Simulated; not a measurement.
**Te2Mo (model structure) sheet: optical absorption**

A sheet has no bulk dielectric constant, so the results for Te2Mo (model structure) are given per area. The cell was made here by substitution or stacking, whether or not such a phase is known.

Method: DFT, PBE, plane-wave PAW, default files, scalar-relativistic, independent-particle optical response without local fields.

## Step 1: Set-up

The cell holds 3 atoms: 2 Te and 1 Mo. Its edges and angles: a = 3.502 Å, b = 3.502 Å, c = 30.855 Å, α = 90.0°, β = 90.0°, γ = 120.0°. All W replaced by Mo in a single layer of Te2W. Vacuum lies along c. The height across the vacuum is the one that the program set for its solve, not the one typed.

Coordinates:

```cif
data_structure
_symmetry_space_group_name_H-M 'P 1'
_symmetry_Int_Tables_number 1
_cell_length_a 3.5021
_cell_length_b 3.5021
_cell_length_c 30.8552
_cell_angle_alpha 90.000
_cell_angle_beta 90.000
_cell_angle_gamma 120.000
_cell_volume 327.72
loop_
_atom_site_label
_atom_site_type_symbol
_atom_site_fract_x
_atom_site_fract_y
_atom_site_fract_z
_atom_site_occupancy
Te1 Te 0.00000 0.00000 0.37456 1
Te2 Te 0.00000 0.00000 0.26023 1
Mo3 Mo 0.66667 0.33333 0.31739 1
```

## Step 2: Relaxation

Spectra hang on bond lengths, so the cell is first brought to its minimum.

This step: DFT, PBE, plane-wave PAW, default files, scalar-relativistic, relaxation.

Input file input.yaml:

```yaml
crystal:
  lattice:
    - [3.50206483, 0.0, 0.0]
    - [-1.75103241, 3.03287711, 0.0]
    - [0.0, 0.0, 19.58657358]
  atoms:
    - { symbol: Te, position: [0.0, 0.0, 0.59005189] }
    - { symbol: Te, position: [0.0, 0.0, 0.40994811] }
    - { symbol: Mo, position: [0.66666667, 0.33333333, 0.5] }
  periodic: [true, true, false]
kpoints:
  mp_grid: { grid: [9, 9, 1] }
scf:
  occupations: { method: fermi_dirac, width: 0.05 }
hamiltonian:
  xc: pbe
  pseudopotentials: { kind: paw }
output:
  forces: true
  stress: true
relax:
  f_tol: 0.02
  max_steps: 50
  cell: {}
```

Launch:

```bash
dft run input.yaml --threads 4 --pin off --max-ram 8192MiB --backend cpu --events-out ev --progress --plain --runs-dir out
```

Numbers of over 12 decimals in the logs are rounded to 6 here.

The log of the run:

```text
Warning: crystal.periodic: the lattice vector that does not repeat stood 0.000° off the slab's normal, 19.587 Å along it as the deck builds it. The run solves the slab on a vector along the normal, 30.855 Å long, with every atom where it was (on the deck's vector they left 16.06 Å outside them, and the widest stretch free of ions among them is 1.76 Å). A fractional position that the run reports is one of the run's ce [...]
crystal.periodic: the lattice vector that does not repeat stood 0.000° off the slab's normal, 19.587 Å along it as the deck builds it. The run solves the slab on a vector along the normal, 30.855 Å long, with every atom where it was (on the deck's vector they left 16.06 Å outside them, and the widest stretch free of ions among them is 1.76 Å). A fractional position that the run reports is one of the run's cell, which [...]
Engine: dft, x86_64-unknown-linux-gnu
Pseudopotentials: kind: paw
Pseudopotential: Te, paw, valence charge 16, recommended cutoff 420 eV (normal), Te.paw
Pseudopotential: Mo, paw, valence charge 14, recommended cutoff 420 eV (normal), Mo.paw
Functional definition: PBE
  parameter kappa = 0.804
  parameter beta = 0.066725
  exchange = pbe_x(kappa = kappa, mu = beta*pi^2/3)
  correlation = pbe_c(beta = beta)
Crystal: 3 atoms, lattice volume = 327.724 Å³
Basis set: ecut = 420 eV, 6385 PW (Γ), exchange–correlation on 48×48×432 points (8 copies of the dense FFT grid, shifted against one another)
Bands: 28, of which v1, the nominal top of the filled ones, is band 23 counted from 1 (22 counted from 0)
Symmetry: 12 space group operations
Space group: P-6m2 (ITA 187), of the structure as read, at distance tolerance 6.9e-5 Å
k-points: 12 of 81 (time reversal used)
Non-local potential: Te, projectors of the file, l = 0: 2, l = 1: 2, l = 2: 2, l = 3: 2
Non-local potential: Mo, projectors of the file, l = 0: 3, l = 1: 2, l = 2: 2, l = 3: 1
PAW form: soft (Blöchl's): semilocal exchange-correlation on the pseudo side does not see the compensation charge
PAW one-centre angular grid: Te, 590 points (default); XC on 64 Gauss nodes
PAW one-centre angular grid: Mo, 590 points (default); XC on 64 Gauss nodes
Initial density: superposition of atomic densities (neutral atoms: chi_scale 0, normalization atom), corrected by the library's trained network
Initial wavefunctions: pseudopotential atomic-orbital guess
Functional: x = pbe(κ = 0.804, μ = 0.219515), c = pbe(β = 0.066725)
SCF iter   1: F=—  HF=-18916.646142 eV  |F-HF|=—  |Δ(HF+E_count)|=         —  Δρ=2.37e-3  dr2=8.19e-3  ethr=1.77e-3  ⟨swp⟩=17.1  Hψ=2586  notcnv=0
preconditioner: auto → Resta (q_TF=auto, 1.967 Å⁻¹)  ε∞=2.4  [insulator: Δε(μ)=1.144 eV  Ē_g=7.436 eV  σ=0.050 eV  W_gap=1.00  n_scr=18 (ndim 8)  ℏωp=8.7 eV  f_vac=0.752  D(μ)=0.00/eV (n_scr^D=0)  ε∞_Penn≈2.4  vacuum switching on, ρ_ref=4.0e-3 e/Å³]
SCF iter   2: F=—  HF=-18916.653289 eV  |F-HF|=—  |Δ(HF+E_count)|=   7.15e-3  Δρ=1.38e-3  dr2=5.70e-3  ethr=1.78e-5  ⟨swp⟩=3.8  Hψ=886  notcnv=0  defer=3
SCF iter   3: F=—  HF=-18916.655145 eV  |F-HF|=—  |Δ(HF+E_count)|=   1.86e-3  Δρ=1.04e-3  dr2=7.10e-3  ethr=1.24e-5  ⟨swp⟩=3.2  Hψ=591  notcnv=0  defer=3
SCF iter   4: F=—  HF=-18916.655258 eV  |F-HF|=—  |Δ(HF+E_count)|=   1.13e-4  Δρ=1.17e-4  dr2=3.91e-5  ethr=1.24e-5  ⟨swp⟩=2.8  Hψ=460  notcnv=0  defer=3
SCF iter   5: F=—  HF=-18916.655356 eV  |F-HF|=—  |Δ(HF+E_count)|=   9.85e-5  Δρ=4.84e-5  dr2=5.51e-6  ethr=8.49e-8  ⟨swp⟩=3.8  Hψ=725  notcnv=0  defer=3
SCF iter   6: F=—  HF=-18916.655364 eV  |F-HF|=—  |Δ(HF+E_count)|=   7.74e-6  Δρ=1.29e-5  dr2=9.51e-7  ethr=1.20e-8  ⟨swp⟩=3.7  Hψ=752  notcnv=0  defer=3
SCF iter   7: F=-18916.655365 eV  HF=-18916.655364 eV  |F-HF|=1.63e-7  |Δ(HF+E_count)|=   4.22e-7  Δρ=4.36e-6  dr2=6.31e-8  ethr=2.17e-10  ⟨swp⟩=5.3  Hψ=1896  notcnv=0
SCF 1 converged in 7 iterations: F = -18916.655365 eV  dr2 = 6.31e-8
  greatest PAW one-centre occupation: 0.998 electrons in one spin orbital (limit 2), on the Mo atom at site 2 (counted from 0), in its partial waves of l = 0
relax step   1: F+E_penalty+E_count = -18916.65536457 eV  Δ(F+E_penalty+E_count) = +0.000e0 eV  max|allowed force component| = 9.339e-1 eV/Å  Δτ_max = 0.0000 Å  P = +3.530 N/m  Ω = 327.724 Å³  fix = [c, alpha, beta]  reactions: c +0.000 N/m  (7 SCF iters, dr2 threshold 1.00e-7 eV, accepted)
Crystal: 3 atoms, lattice volume = 334.458 Å³
Basis set: ecut = 420 eV, 6481 PW (Γ), exchange–correlation on 48×48×432 points (8 copies of the dense FFT grid, shifted against one another)
Initial density: handed on by an earlier stage of this run
Initial wavefunctions: those handed on with the density
iter 1 solved again at ethr=9.08e-4 eV; its pass at ethr=3.10e-3 eV (dr2=4.18e-1 eV) is discarded
SCF iter   1: F=—  HF=-18916.531864 eV  |F-HF|=—  |Δ(HF+E_count)|=         —  Δρ=7.50e-3  dr2=4.23e-1  ethr=9.08e-4  ⟨swp⟩=1.9  Hψ=2686  notcnv=0
preconditioner: auto → Resta (q_TF=auto, 1.960 Å⁻¹)  ε∞=2.6  [insulator: Δε(μ)=0.921 eV  Ē_g=6.867 eV  σ=0.050 eV  W_gap=1.00  n_scr=18 (ndim 8)  ℏωp=8.6 eV  f_vac=0.737  D(μ)=0.00/eV (n_scr^D=0)  ε∞_Penn≈2.6  vacuum switching on, ρ_ref=3.4e-3 e/Å³]
SCF iter   2: F=—  HF=-18916.606076 eV  |F-HF|=—  |Δ(HF+E_count)|=   7.42e-2  Δρ=1.04e-2  dr2=1.33e0  ethr=9.08e-4  ⟨swp⟩=3.9  Hψ=653  notcnv=0  recentre
SCF iter   3: F=—  HF=-18916.492400 eV  |F-HF|=—  |Δ(HF+E_count)|=   1.14e-1  Δρ=3.59e-3  dr2=6.68e-2  ethr=9.08e-4  ⟨swp⟩=3.7  Hψ=683  notcnv=0  defer=2
SCF iter   4: F=—  HF=-18916.485071 eV  |F-HF|=—  |Δ(HF+E_count)|=   7.33e-3  Δρ=9.06e-4  dr2=4.80e-3  ethr=1.45e-4  ⟨swp⟩=3.1  Hψ=569  notcnv=0  defer=2
SCF iter   5: F=—  HF=-18916.484652 eV  |F-HF|=—  |Δ(HF+E_count)|=   4.20e-4  Δρ=4.24e-4  dr2=1.34e-3  ethr=1.04e-5  ⟨swp⟩=3.5  Hψ=620  notcnv=0  defer=2
SCF iter   6: F=—  HF=-18916.484525 eV  |F-HF|=—  |Δ(HF+E_count)|=   1.26e-4  Δρ=1.91e-4  dr2=2.85e-4  ethr=2.91e-6  ⟨swp⟩=2.1  Hψ=421  notcnv=0  defer=2
SCF iter   7: F=—  HF=-18916.484568 eV  |F-HF|=—  |Δ(HF+E_count)|=   4.22e-5  Δρ=4.55e-5  dr2=1.54e-5  ethr=6.19e-7  ⟨swp⟩=2.3  Hψ=446  notcnv=0  defer=2
SCF iter   8: F=-18916.484565 eV  HF=-18916.484565 eV  |F-HF|=1.00e-7  |Δ(HF+E_count)|=   2.77e-6  Δρ=6.62e-6  dr2=2.32e-7  ethr=6.52e-10  ⟨swp⟩=6.2  Hψ=1998  notcnv=0
SCF 2 converged in 8 iterations: F = -18916.484565 eV  dr2 = 2.32e-7
relax step   2: F+E_penalty+E_count = -18916.48456484 eV  Δ(F+E_penalty+E_count) = +1.708e-1 eV  max|allowed force component| = 1.571e0 eV/Å  Δτ_max = 0.1950 Å  P = -2.562 N/m  Ω = 334.458 Å³  energy of the carried Pulay correction = -3.009e-4 eV  fix = [c, alpha, beta]  (8 SCF iters, dr2 threshold 3.00e-7 eV, rejected (line search))
Crystal: 3 atoms, lattice volume = 338.802 Å³
Basis set: ecut = 420 eV, 6529 PW (Γ), exchange–correlation on 48×48×432 points (8 copies of the dense FFT grid, shifted against one another)
iter 1 solved again at ethr=2.63e-4 eV; its pass at ethr=3.10e-3 eV (dr2=1.21e-1 eV) is discarded
SCF iter   1: F=—  HF=-18916.744789 eV  |F-HF|=—  |Δ(HF+E_count)|=         —  Δρ=4.72e-3  dr2=1.28e-1  ethr=2.63e-4  ⟨swp⟩=2.2  Hψ=2544  notcnv=0
preconditioner: auto → Resta (q_TF=auto, 1.956 Å⁻¹)  ε∞=2.5  [insulator: Δε(μ)=1.025 eV  Ē_g=7.068 eV  σ=0.050 eV  W_gap=1.00  n_scr=18 (ndim 8)  ℏωp=8.6 eV  f_vac=0.749  D(μ)=0.00/eV (n_scr^D=0)  ε∞_Penn≈2.5  vacuum switching on, ρ_ref=3.6e-3 e/Å³]
SCF iter   2: F=—  HF=-18916.754328 eV  |F-HF|=—  |Δ(HF+E_count)|=   9.54e-3  Δρ=4.86e-3  dr2=2.55e-1  ethr=2.63e-4  ⟨swp⟩=4.0  Hψ=604  notcnv=0
SCF iter   3: F=—  HF=-18916.727759 eV  |F-HF|=—  |Δ(HF+E_count)|=   2.66e-2  Δρ=1.67e-3  dr2=7.06e-3  ethr=2.63e-4  ⟨swp⟩=3.4  Hψ=630  notcnv=0  defer=1
SCF iter   4: F=—  HF=-18916.726500 eV  |F-HF|=—  |Δ(HF+E_count)|=   1.26e-3  Δρ=3.93e-4  dr2=3.09e-4  ethr=1.53e-5  ⟨swp⟩=3.2  Hψ=534  notcnv=0  defer=2
SCF iter   5: F=—  HF=-18916.726489 eV  |F-HF|=—  |Δ(HF+E_count)|=   1.07e-5  Δρ=9.04e-5  dr2=4.69e-5  ethr=6.72e-7  ⟨swp⟩=3.3  Hψ=663  notcnv=0  defer=2
SCF iter   6: F=—  HF=-18916.726484 eV  |F-HF|=—  |Δ(HF+E_count)|=   4.69e-6  Δρ=2.39e-5  dr2=3.06e-6  ethr=1.02e-7  ⟨swp⟩=3.3  Hψ=549  notcnv=0  defer=2
SCF iter   7: F=—  HF=-18916.726567 eV  |F-HF|=—  |Δ(HF+E_count)|=   8.30e-5  Δρ=5.62e-6  dr2=1.64e-7  ethr=6.65e-9  ⟨swp⟩=2.9  Hψ=612  notcnv=0  defer=2
SCF iter   8: F=—  HF=-18916.726567 eV  |F-HF|=—  |Δ(HF+E_count)|=   6.23e-8  Δρ=1.00e-6  dr2=5.48e-9  ethr=3.56e-10  ⟨swp⟩=3.5  Hψ=753  notcnv=0  defer=2
SCF iter   9: F=—  HF=-18916.726567 eV  |F-HF|=—  |Δ(HF+E_count)|=   1.05e-8  Δρ=3.30e-7  dr2=3.71e-10  ethr=1.19e-11  ⟨swp⟩=3.6  Hψ=774  notcnv=0  defer=2
SCF iter  10: F=—  HF=-18916.726567 eV  |F-HF|=—  |Δ(HF+E_count)|=  9.46e-10  Δρ=1.16e-7  dr2=5.70e-11  ethr=1.00e-12  ⟨swp⟩=2.9  Hψ=705  notcnv=0  defer=2
SCF iter  11: F=-18916.726567 eV  HF=-18916.726567 eV  |F-HF|=5.46e-11  |Δ(HF+E_count)|=  1.82e-10  Δρ=2.34e-8  dr2=2.14e-12  ethr=1.00e-12  ⟨swp⟩=10.4  Hψ=2046  notcnv=0
SCF 3 converged in 11 iterations: F = -18916.726567 eV  dr2 = 2.14e-12
relax step   3: F+E_penalty+E_count = -18916.72656737 eV  Δ(F+E_penalty+E_count) = -7.120e-2 eV  max|allowed force component| = 1.706e-1 eV/Å  Δτ_max = 0.0551 Å  P = -0.491 N/m  Ω = 338.802 Å³  energy of the carried Pulay correction = -4.918e-4 eV  fix = [c, alpha, beta]  reactions: c +0.000 N/m  (11 SCF iters, accepted)
[...]
relax step   4: F+E_penalty+E_count = -18916.72903915 eV  Δ(F+E_penalty+E_count) = -2.472e-3 eV  max|allowed force component| = 4.459e-3 eV/Å  Δτ_max = 0.0115 Å  P = -0.006 N/m  Ω = 337.794 Å³  energy of the carried Pulay correction = -4.477e-4 eV  fix = [c, alpha, beta]  reactions: c +0.000 N/m  (6 SCF iters, dr2 threshold 3.00e-7 eV, accepted)
Initial wavefunctions: pseudopotential atomic-orbital guess (no wavefunctions were taken with the density)
iter 1 solved again at ethr=1.39e-7 eV; its pass at ethr=3.10e-3 eV (dr2=6.39e-5 eV) is discarded
SCF iter   1: F=—  HF=-18916.726566 eV  |F-HF|=—  |Δ(HF+E_count)|=         —  Δρ=1.16e-4  dr2=1.32e-6  ethr=1.39e-7  ⟨swp⟩=6.7  Hψ=4011  notcnv=0
preconditioner: auto → Resta (q_TF=auto, 1.957 Å⁻¹)  ε∞=2.4  [insulator: Δε(μ)=1.077 eV  Ē_g=7.154 eV  σ=0.050 eV  W_gap=1.00  n_scr=18 (ndim 8)  ℏωp=8.6 eV  f_vac=0.748  D(μ)=0.00/eV (n_scr^D=0)  ε∞_Penn≈2.4  vacuum switching on, ρ_ref=3.7e-3 e/Å³]
SCF iter   2: F=—  HF=-18916.728444 eV  |F-HF|=—  |Δ(HF+E_count)|=   1.88e-3  Δρ=5.83e-5  dr2=2.93e-7  ethr=2.86e-9  ⟨swp⟩=4.7  Hψ=858  notcnv=0
SCF iter   3: F=—  HF=-18916.729392 eV  |F-HF|=—  |Δ(HF+E_count)|=   9.48e-4  Δρ=1.04e-5  dr2=1.79e-7  ethr=6.37e-10  ⟨swp⟩=3.7  Hψ=654  notcnv=0
SCF iter   4: F=—  HF=-18916.729438 eV  |F-HF|=—  |Δ(HF+E_count)|=   4.59e-5  Δρ=5.81e-6  dr2=2.31e-7  ethr=3.90e-10  ⟨swp⟩=3.2  Hψ=526  notcnv=0
SCF iter   5: F=—  HF=-18916.729452 eV  |F-HF|=—  |Δ(HF+E_count)|=   1.35e-5  Δρ=2.19e-6  dr2=2.75e-8  ethr=3.90e-10  ⟨swp⟩=2.3  Hψ=438  notcnv=0
SCF iter   6: F=—  HF=-18916.729456 eV  |F-HF|=—  |Δ(HF+E_count)|=   4.31e-6  Δρ=5.41e-7  dr2=2.12e-9  ethr=5.98e-11  ⟨swp⟩=2.7  Hψ=492  notcnv=0
SCF iter   7: F=-18916.729457 eV  HF=-18916.729457 eV  |F-HF|=3.50e-8  |Δ(HF+E_count)|=   5.69e-7  Δρ=6.08e-8  dr2=5.44e-12  ethr=1.00e-12  ⟨swp⟩=9.8  Hψ=2575  notcnv=0
SCF 5 converged in 7 iterations: F = -18916.729457 eV  dr2 = 5.44e-12
relax step   5: F+E_penalty+E_count = -18916.72945678 eV  Δ(F+E_penalty+E_count) = -4.176e-4 eV  max|allowed force component| = 4.410e-3 eV/Å  Δτ_max = 0.0000 Å  P = -0.008 N/m  Ω = 337.794 Å³  fix = [c, alpha, beta]  reactions: c +0.000 N/m  stress off target by 8.00e-3 N/m on what of the cell is left free  SCF on the basis re-selected at this cell (its energy is not comparable with the rows above)  (7 SCF iters)
basis re-selected at this cell: Δ(F+E_penalty+E_count) = -4.176e-4 eV, ΔP = -0.002 N/m vs the last step (what re-selecting the basis moved, of the pressure what is left beyond the Pulay correction that the steps carried, after the strain that the cell walked since its last selection, with what the two solves' SCF thresholds leave and, on support functions, any second-order correction that the steps lacked; it is no m [...]
SCF converged after 7 iterations
Free energy (F): -18916.729457 eV
Harris-Foulkes:  -18916.729457 eV  (|F-HF|=3.50e-8)
Internal energy: -18916.729455 eV  (E = F + TS)
E sigma→0 (E₀):  -18916.729456 eV
Entropy (-TS):   -0.000001 eV (-0.000 meV/atom)
Fermi energy:    -4.330547 eV
--- Per-component energies (eV) ---
  E_band       = -1360.397841
  E_kinetic    = 802.731671
  E_local      = -106109.467401  (includes V_loc(G=0)·N_el)
  E_nonlocal   = -476.424454
  E_hartree    = 52882.549896
  E_xc         = -431.953798
  E_vxc        = -437.156434  (∫ρ·V_xc dr)
  E_paw        = -12526.920547  (= ΣΔE_a)
  E_vpaw       = -905.181081  (= ΣTr[D̂ρ^β])
  E_aug_tail   = -0.000322  (compensation charges beyond the density's cutoff)
  E_ewald      = 46942.755499
  E_smearing   = -0.000001  (= −TS)
  E_closure    = -0.000000  (closes the sum)
  Σ components = -18916.729457   (vs F -18916.729457, Δ=0.00e0)
--- Forces (eV/Å), atoms counted from 1 ---
  atom   1  Te     0.00000000    -0.00000000     0.00441009
  atom   2  Te     0.00000000    -0.00000000    -0.00441009
  atom   3  Mo    -0.00000000     0.00000000    -0.00000000
  max |Σ_I F_I| component: 9.25e-18 eV/Å
--- 2D stress c σ (N/m, compression-positive) ---
       -0.007996       0.000000       0.000000
        0.000000      -0.007996       0.000000
        0.000000       0.000000       0.000000
  P = ½ c Tr σ = -0.0080 N/m
--- Relaxed structure (4 steps of the walk, 3 accepted, 1 SCFs on fresh bases) ---
  F+E_penalty+E_count = -18916.72945678 eV   max|allowed force component| = 4.410e-3 eV/Å   (the final SCF, on the basis selected at the relaxed cell)
  cell:  # Å, volume = 337.7944 Å³
    - [3.555466, -2.9307698456474147e-9, 0.0]
    - [-1.777733, 3.079124, 0.0]
    - [0.0, 0.0, 30.855232]
  atoms:
    - { symbol: Te, position: [-8.635067971604496e-17, 6.167905696957429e-17, 0.375973] }
    - { symbol: Te, position: [-8.635067971604496e-17, 6.167905696957429e-17, 0.258816] }
    - { symbol: Mo, position: [0.666667, 0.333333, 0.317395] }
```

Wall time 12 s (4 threads of Intel Xeon Platinum 8375C at 2.90GHz (Ice Lake), shared host); peak memory 0.67 GiB; 39 s of CPU time.

With the open boundary the program solves in a cell lengthened to 30.9 Å along the normal; volumes below are of that cell.

The steps of the relaxation:

```csv
step,energy less that of the first step (eV),largest force component (eV/Å),volume (Å³)
1,0.0000,0.9339,327.72
2,0.1708,1.5713,334.46
3,-0.0712,0.1706,338.80
4,-0.0737,0.0045,337.79
5*,-0.0741,0.0044,337.79
```

Relaxation steps marked * repeat the geometry before them on a plane-wave basis chosen anew for their cell, so energy and pressure can jump there. Relaxation step 2 was tried and not accepted.

Forces are held to the 12 operations that the run works with; a distortion that breaks them can't arise in this run.

```csv
cell as run,before,after,change
a (Å),3.502,3.555,+1.5 %
b (Å),3.502,3.555,+1.5 %
```

The atoms that moved most (Å, along periodic axes as changes of fractional coordinates times the final cell, across vacuum about the mean position):

```csv
atom,dx,dy,dz,length
Te2,0.000,0.000,-0.044,0.044
Te1,0.000,0.000,0.044,0.044
```

The relaxed structure:

```cif
data_structure
_symmetry_space_group_name_H-M 'P 1'
_symmetry_Int_Tables_number 1
_cell_length_a 3.5555
_cell_length_b 3.5555
_cell_length_c 30.8552
_cell_angle_alpha 90.000
_cell_angle_beta 90.000
_cell_angle_gamma 120.000
_cell_volume 337.79
loop_
_atom_site_label
_atom_site_type_symbol
_atom_site_fract_x
_atom_site_fract_y
_atom_site_fract_z
_atom_site_occupancy
Te1 Te 0.00000 0.00000 0.37597 1
Te2 Te 0.00000 0.00000 0.25882 1
Mo3 Mo 0.66667 0.33333 0.31739 1
```

The relaxation ends with a largest force component of 0.0044 eV/Å.

(Part 1 of 2 ends here.)

[Logs are printed without paths, hosts, clocks, repeated set-up lines and the standing remarks that a program may print on its own settings, such as how far it seeks lower states.]

[Hosts, paths, dates, database ids (printed as entryN), source tags and the programs' standing remarks are cut or masked in the printed files.]
